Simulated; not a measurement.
# The substitutional impurity As_O in Al2O3 (R-3c) at charge +1, part 2 of 2

Wanted: the geometry of As_O at charge +1 in Al2O3 (R-3c), and the states that it brings. We take a cell of 80 host atoms with 1 O taken out and 1 As put in.

Plane-wave PAW DFT, PBEsol; relaxation and single points of a defect supercell at fixed charge in a uniform background.

So far: The starting structure; Geometry, PBEsol.

### 2. Geometry, PBEsol (continued)

Level of this step: plane-wave PAW DFT, PBEsol; relaxation of all atoms of a defect supercell at fixed charge in a uniform background; PAW set soft_1.

Relaxation path:

```
step  energy less that of the first step (eV)  largest force component (eV/Å)
   1                                   0.0000                         17.5042
   2                                  -6.8913                          6.3408
   3                                  -9.7217                          1.6908
   4                                  -9.9492                          0.2507
   5                                  -9.9583                          0.0567
   6                                  -9.9588                          0.0109
```

The atoms that moved most (Å, from the sites as typed, ahead of the random displacement, the mean shift of all atoms taken out):

| atom | dx | dy | dz | length |
| --- | --- | --- | --- | --- |
| Al41 | 0.216 | 0.309 | 0.184 | 0.420 |
| Al2 | -0.376 | -0.033 | -0.184 | 0.419 |
| As49 | -0.131 | 0.228 | 0.000 | 0.263 |
| Al54 | 0.138 | -0.048 | 0.160 | 0.217 |
| Al53 | -0.028 | -0.144 | -0.159 | 0.217 |
| O7 | 0.135 | 0.096 | 0.094 | 0.190 |
| O25 | -0.151 | -0.068 | -0.094 | 0.190 |
| Al4 | 0.128 | 0.066 | 0.014 | 0.145 |

The largest force component ends at 0.0109 eV/Å, within the tolerance of 0.02 eV/Å. The energy fell by 9.96 eV, counted from the randomly displaced start.

Neighbours of As49 at the end:

```csv
atom,distance (Å)
Al41,2.165
Al2,2.165
Al53,2.363
Al54,2.363
O47,2.659
O65,2.659
O26,2.715
O50,2.716
O80,2.760
O16,2.761
```

### 3. Single point on the relaxed structure

The relaxed structure is kept and the sampling changed to a 2×2×2 shifted mesh. This run also reports how far each state near the gap is spread, and the spin density at the nuclei.

The sampling is now a 2×2×2 shifted mesh.

Contents of qp1_M2.point/input.yaml:

```yaml
crystal:
  checkpoint: "../qp1_M2.relax.run"
  host: checkpoint
total_charge: 1
basis:
  ecutwfc: 420
  xc_grid: 2
hamiltonian:
  xc: pbesol
  pseudopotentials: { kind: paw, paw: { folder: soft_1 }, xc_functional: pbe }
kpoints:
  mp_grid: { grid: [2, 2, 2], shift: [0.5, 0.5, 0.5] }
magnetization:
  spin_polarized: true
  initial_magnetization: 2
  spin_locking: { lock_magnetization: hard }
scf:
  occupations: { method: fermi_dirac, width: 0.01 }
  max_iter: 60
output:
  forces: true
  eigenvalues: true
  charged_corrections:
    epsilon: [3.29, 3.29, 3.26]
    static_epsilon: [9.66, 9.66, 11.75]
    defect_position: [0.625, 0.277916, 0.472084]
  eigenstates: { localisation: true }
  populations: true
  efg: {}
checkpoint:
  read: "../qp1_M2.relax.run"
  write: "../qp1_M2.point.run"
  compress: false
  write_wavefunctions: false
  write_every: 100000
```

Launch:

```bash
$ dft run input.yaml --threads 4 --pin off --max-ram 7536MiB --backend cpu --events-out ev --progress --plain --runs-dir out
```

Numbers of over 12 decimals in the logs are rounded to 6 here.

Log:

```text
[...]
crystal.checkpoint: the structure is that of <dir>, a `relax` run, at its step 6: its result, under pbesol at a charge of 1 e; 80 atoms read, 0 with a starting moment; crystal.structure_sha256 for this input is
[...]
Crystal: 80 atoms, lattice volume = 684.717 Å³
Basis set: ecut = 420 eV, 13355 PW (Γ), exchange–correlation on 144×144×144 points (8 copies of the dense FFT grid, shifted against one another)
Bands: 277, of which v1, the nominal top of the filled ones, is band 196 counted from 1 (195 counted from 0)
Symmetry: 1 space group operations
[...]
k-points: 4 of 8 (time reversal used)
[...]
Stability of the state it starts from, as read at its close in the collinear treatment: not read negative (Ritz values of 1 − χ₀K, real part plus size of imaginary part, from 0.98 to 1.9, by its mixing steps under no symmetry); [...]
Starting moments: Σ|m| = 2 μB on 80 of 80 sites; this step starts from the density that it was given
[...]
iter 1 solved again at ethr=2.90e-7 eV; its pass at ethr=3.10e-3 eV (dr2=1.14e-3 eV) is discarded
[...]
SCF iter   7: F=-48084.068974 eV  HF=-48084.068974 eV  |F-HF|=4.50e-9  |Δ(HF+E_count)|=   8.63e-9  Δρ=7.10e-7 (↑7.10e-7 ↓6.66e-7)  dr2=1.02e-8  dr2_m=1.06e-10  M=2.000 μB ∫|m|=2.079 μB  ethr=1.58e-11  ⟨swp⟩=3.0  Hψ=4884  notcnv=0
SCF 1 converged in 7 iterations: F = -48084.068974 eV  dr2 = 1.02e-8
[...]
SCF converged after 7 iterations
[...]
Magnetization: 2.0000 μB (197.0000 up, 195.0000 down)
Absolute magnetization: 2.0757 μB (∫|ρ↑−ρ↓|, with the PAW one-centre terms)
[...]
Per-site moments (μB) at R_I (Å): [(9.585586763224996e-5, 0.753561), (0.00199334, 0.721376), (1.1772307909606142e-6, 0.764895), [... 77 left out ...]
Free energy (F): -48084.068974 eV
[...]
Internal energy: -48084.068974 eV  (E = F + TS)
E sigma→0 (E₀):  -48084.068974 eV
Fermi energy:    10.178679 (↑ 12.094356, ↓ 9.910377) eV
[...]
--- Forces (eV/Å), atoms counted from 1 ---
  atom   1  Al    -0.00317664    -0.00342757     0.00122664
  atom   2  Al    -0.03384507    -0.01187149     0.00149873
  [... 13 atoms left out ...]
  atom  16  O     -0.00636165     0.01562165    -0.00401706
  [... 24 atoms left out ...]
  atom  41  Al     0.02869462     0.02226796    -0.00004423
  [... 3 atoms left out ...]
  atom  45  O      0.00048857    -0.00011250     0.00148326
  [... 3 atoms left out ...]
  atom  49  As    -0.01374405     0.02426175    -0.00037998
  [... 3 atoms left out ...]
  atom  53  Al     0.01172542    -0.02458643    -0.00844358
  atom  54  Al     0.01668264    -0.02173886     0.00699111
  [... 2 atoms left out ...]
  atom  57  O      0.00002932     0.00047314    -0.00194931
  atom  58  O     -0.01809331     0.01327432    -0.00891006
  [... 21 atoms left out ...]
  atom  80  O     -0.00810216     0.01215558     0.00392347
  max |Σ_I F_I| component: 1.36e-6 eV/Å
--- PAW observables at the nuclei: V_zz in 10²¹ V/m², potentials from the cell's mean, atoms counted from 1 ---
  [... 2 lines on atoms farther from the defect left out ...]
  atom   2  Al V_zz =    -4.074027   η = 0.4114   by run symmetry: allowed
            electrostatic potential = -1232.636383 V   contact ρ = 10083.450620 e/Å³   contact ρ_s (e/Å³): all electrons -0.005120, valence -0.004254
  [... 26 lines on atoms farther from the defect left out ...]
  atom  16  O  V_zz =    -3.544374   η = 0.5666   by run symmetry: allowed
[...]
atom  41  Al V_zz =    -4.082265   η = 0.4108   by run symmetry: allowed
[...]
atom  45  O  V_zz =    -2.963077   η = 0.7001   by run symmetry: allowed
[...]
atom  49  As V_zz =   -47.304840   η = 0.0382   by run symmetry: allowed
[...]
atom  53  Al V_zz =    -2.040860   η = 0.8093   by run symmetry: allowed
[...]
atom  54  Al V_zz =    -2.040560   η = 0.8119   by run symmetry: allowed
[...]
atom  57  O  V_zz =    -2.964327   η = 0.6995   by run symmetry: allowed
[...]
atom  58  O  V_zz =    -3.428443   η = 0.8576   by run symmetry: allowed
[...]
atom  80  O  V_zz =    -3.548215   η = 0.5633   by run symmetry: allowed
[...]
F Makov-Payne    = n/a  (the rows are of the electrons' constant alone; dft place-levels tells what screens the charge)
[...]
--- Band table (eV; the first three rows and the last of 8) ---
[...]
[... further k-points left out ...]
--- Löwdin populations: 80 sites ---
  site symbol       q [e]    m [muB]
     0     Al      1.7276    -0.0001
     1     Al      1.8710     0.0048
  [... 13 atoms left out ...]
    15      O      6.7519     0.0673
  [... 24 atoms left out ...]
    40     Al      1.8711     0.0047
  [... 3 atoms left out ...]
    44      O      6.7514     0.0642
  [... 3 atoms left out ...]
    48     As     14.9068     1.1948
  [... 3 atoms left out ...]
    52     Al      1.8070     0.0570
    53     Al      1.8069     0.0571
  [... 2 atoms left out ...]
    56      O      6.7514     0.0642
    57      O      6.7705     0.0183
  [... 21 atoms left out ...]
    79      O      6.7518     0.0676
  spilling = 0.007763 (of n_electrons = 392.000000)
```

The job ended after 4 min (4 threads of Arm Neoverse N1, shared host; peak memory 4 GiB; 15 min of CPU time).

In the SCF lines HF is the Harris–Foulkes energy and dr2 the Hartree energy of the density residual, in eV; the loop may stop once dr2 is under the threshold and the program's other checks hold. Hψ counts applications of the Hamiltonian.

Under PBEsol at a 2×2×2 shifted mesh the largest force component on this structure is 0.03 eV/Å.

States next to the filling edge at the first k-point, on the run's own zero (eigenstates.tsv). The participation number counts the atoms that a state is spread over, of 80; bands count from 0.

```csv
spin,band,energy (eV),occupation,participation,largest share on,share
down,189,7.530,1.00,37.4,O20,0.05
down,190,7.535,1.00,31.9,O70,0.07
down,191,7.586,1.00,36.7,O80,0.07
down,192,7.670,1.00,42.1,O10,0.04
down,193,7.699,1.00,44.6,O16,0.05
down,194,9.433,1.00,6.3,As49,0.36
down,195,10.454,0.00,5.0,As49,0.42
down,196,10.992,0.00,3.8,As49,0.50
down,197,14.237,0.00,78.5,O7,0.02
down,198,15.657,0.00,76.9,O7,0.02
down,199,16.396,0.00,30.6,As49,0.08
up,191,7.559,1.00,39.2,O16,0.05
up,192,7.656,1.00,41.0,O10,0.04
up,193,7.678,1.00,47.3,O16,0.04
up,194,9.115,1.00,6.7,As49,0.35
up,195,9.580,1.00,5.7,As49,0.38
up,196,9.962,1.00,4.0,As49,0.48
up,197,14.218,0.00,78.5,O7,0.02
up,198,15.629,0.00,76.6,O7,0.02
up,199,16.086,0.00,17.2,As49,0.13
up,200,16.380,0.00,26.8,As49,0.11
up,201,16.539,0.00,53.5,Al41,0.04
```

Under PBEsol at the first k-point of a 2×2×2 shifted mesh, the highest filled state is spin up, spread over 4 of 80 atoms, and the lowest empty one, 0.49 eV above it, is spin down, spread over 5 of 80 atoms.

Valence electrons by atom (Löwdin), nearest atoms first, with the excess over far atoms of the same element, which can also hold differences between inequivalent host sites (the log counts sites from 0):

```
atom  distance from the centre (Å)  electrons  excess
As49                          0.26     14.907       -
Al54                          2.16      1.807   0.072
Al53                          2.17      1.807   0.072
Al41                          2.28      1.871   0.136
 Al2                          2.28      1.871   0.136
 O80                          2.53      6.752  -0.018
 O16                          2.53      6.752  -0.018
 O57                          2.70      6.751  -0.019
```

The largest moments in the atoms' spheres: As49 0.47, O47 0.06, O65 0.06, O80 0.06, O45 0.06, O57 0.06 μB.

Isotropic hyperfine couplings from the contact spin densities (Fermi contact term with core polarisation, no dipolar part), the largest:

```csv
atom,isotope,distance from the centre (Å),contact spin density (e/Å³),A (MHz)
Al53,27Al,2.17,0.540,46.6
Al54,27Al,2.16,0.540,46.6
O45,17O,2.70,0.482,-21.7
O57,17O,2.70,0.482,-21.6
As49,75As,0.26,0.330,18.8
O80,17O,2.53,0.367,-16.5
O16,17O,2.53,0.365,-16.4
O47,17O,2.81,0.273,-12.2
O65,17O,2.81,0.272,-12.2
O26,17O,2.95,0.256,-11.5
```

From the caveats of place-levels on the PBEsol run of this state at a 2×2×2 shifted mesh, each cut to its opening words:

- charge +1 (2 μB): its displacements don't fall off away from the defect: farther atoms stand 0.021 Å off the host's places

### 4. Summary of results

```
charge                                                                 : +1
total moment                                                           : 2.00 μB, locked in the input
energy over the lowest state of this charge, uncorrected               : 0.41 eV
energy gained in the first finished relaxation of this state as set up : 9.96 eV, from the randomly displaced start
largest displacement from the ideal sites                              : 0.42 Å
neighbours of As49                                                     : Al 2.16, Al 2.16, Al 2.36, Al 2.36, O 2.66, O 2.66, O 2.72, O 2.72 Å
correction by place-levels, image charge and alignment (PBEsol)        : 0.48 eV
move of As49 off its site                                              : 0.26 Å
highest filled state at the first k-point                              : spin up, spread over 4 of 80 atoms
lowest empty state at the first k-point                                : 0.49 eV above it, spin down, spread over 5 of 80 atoms
largest contact hyperfine coupling                                     : 47 MHz (27Al, Al53)
```

What this shows: At charge +1 the cell relaxes by 9.96 eV from its start (a figure that depends in part on that start) in its first finished relaxation; after the last one (PBEsol) atoms stand up to 0.42 Å from the ideal sites; at the first k-point the highest filled state is spread over 4 of 80 atoms and the lowest empty one lies 0.49 eV above it. place-levels (PBEsol) holds charge +1 at 0 μB (lowest) and 2 μB (0.45 eV over the lowest), and puts (+1/0) at 2.72 eV above the valence top, with a gap of 6.04 eV. Another run of this charge, with another spin or start, lies 0.41 eV lower under PBEsol at a 2×2×2 shifted mesh, so this is not the ground state. The energy fell by 9.959 eV from the randomly displaced start; against the sites as typed, Al41 ends farthest off, by 0.42 Å, once the mean shift is taken out. Limits: PBEsol makes the gap too small and tends to spread out bound carriers.

[Logs are printed without paths, hosts, clocks, repeated set-up lines and the standing remarks that a program may print on its own settings, such as how far it seeks lower states.]

[Hosts, paths, dates, database ids (printed as entryN), source tags and the programs' standing remarks are cut or masked in the printed files.]

[A defect's name tells the site on which it was built; relaxed atoms can leave that site.]

[For some hosts the program warned that the k-mesh of the response run may be too coarse for force constants and the static dielectric constant; such warnings are not shown here.]
